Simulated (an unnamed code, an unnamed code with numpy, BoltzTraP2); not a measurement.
## CuI: hole mobility, acoustic against temperature, fitted and tested on a withheld row

System: CuI, 2 Cu and 2 I in the cell, space group P6_3mc. Cell as run: a = 4.131, b = 4.131, c = 6.812 Å, angles 90.0, 90.0, 120.0°, 4 atoms. From the study “CuI: polar coupling, polarons and model mobilities”.

Method: DFT LDA, scalar-relativistic, plane waves, PAW (unnamed code). Settings shared by all rows: cutoff 420 eV. The relaxation-time mobilities include in-scattering, computed again from the inputs after a first pass without it. The continuum model cannot tell whether a carrier traps itself on a few atoms, as holes do in many halides and oxides. Two models stand side by side: the polaron model dresses the carrier and counts polar modes alone, while the relaxation-time model keeps the bare mass and adds acoustic and impurity scattering, so their mobilities need not agree. Hellwarth's formula also reads low where kT is well under the phonon energy, by about 3kT/2ħω. These are closed-form models on parabolic, isotropic bands, good for trends.

Models at n = N_ionised = 1e16 cm^-3; no intervalley or optical deformation scattering.

The table, with one value held back:

```csv
temperature (K),"hole mobility, acoustic (cm²/Vs)"
100,1450
150,791
200,514
300,280
400,?
500,130
700,78
```

**Question.** Choose a law, fit it, and give the withheld hole mobility, acoustic (temperature = 400 K).

**Law.** Phonon-limited mobilities often follow a power of the temperature over a limited range, a straight line of ln μ against ln T. Only rows from 200 K up are used. In symbols, ln μ = c0 + c1 ln T, with hole mobility, acoustic in cm²/Vs.

**Fit.** Least squares on 4 rows: the means are 5.94195 for ln T and 5.2753 for ln μ; the sums about the means are Sxx = 0.916402 and Sxy = -1.37871. So c1 = Sxy/Sxx = -1.5045 and c0 = 5.2753 − c1 × 5.94195 = 14.215.

```csv
temperature (K),ln T,ln μ,computed,fit,computed − fit
200,5.2983,6.2422,514,514.8,-0.8
300,5.7038,5.6348,280,279.7,0.3
500,6.2146,4.8675,130,129.7,0.3
700,6.5511,4.3567,78,78.2,-0.2
```

The exponent is c1 = -1.5, so μ goes as T^-1.5 over this range. This recovers the T^(−3/2) law that the deformation-potential formula has built in.

**Prediction.** At temperature = 400 K, ln T = 5.9915, the fit gives ln μ = 5.2008, so the law predicts 181.4 cm²/Vs. The computed value is 182 cm²/Vs, within one unit of its last digit of the prediction. The row lies between fitted rows, so this is an interpolation.

Measured cost of this study's runs, whether or not they are used above (LDA, CuI, 4 atoms), all on 2 threads of Intel Xeon Platinum 8488C (Sapphire Rapids), shared host:

| program | run | k-mesh | cutoff | dense mesh | runs | wall time |
| --- | --- | --- | --- | --- | --- | --- |
| unnamed code | SCF | 6×6×4 | 420 eV | – | 3 | 2.5 to 4 s each |
| unnamed code | cell relaxation | 9×9×4 | 420 eV | – | 3 | 12 to 37 s each |
| unnamed code | SCF, dense-mesh levels and bands, from a saved state | 9×9×4 | 420 eV | 18×18×10 | 1 | 34 s |
| unnamed code | SCF and states at listed k-points, from a saved state | 9×9×4 | 420 eV | – | 3 | 6.6 to 20 s each |
| BoltzTraP2 | BoltzTraP2 interpolation and integration | – | – | 18×18×10 | 1 | 4.1 s |
| unnamed code | relaxation of atoms and states at listed k-points | 6×6×4 | 420 eV | – | 6 | 6.5 to 16 s each |
| unnamed code | DFPT phonons | 9×9×4 | 420 eV | – | 1 | 4 min |

[Launcher and loader lines and one remark on files are left out of these logs.]

[Logs are printed without paths, hosts, clocks, repeated set-up lines and the standing remarks that a program may print on its own settings, such as how far it seeks lower states.]

[Hosts, paths, dates, database ids (printed as entryN), source tags and the programs' standing remarks are cut or masked in the printed files.]
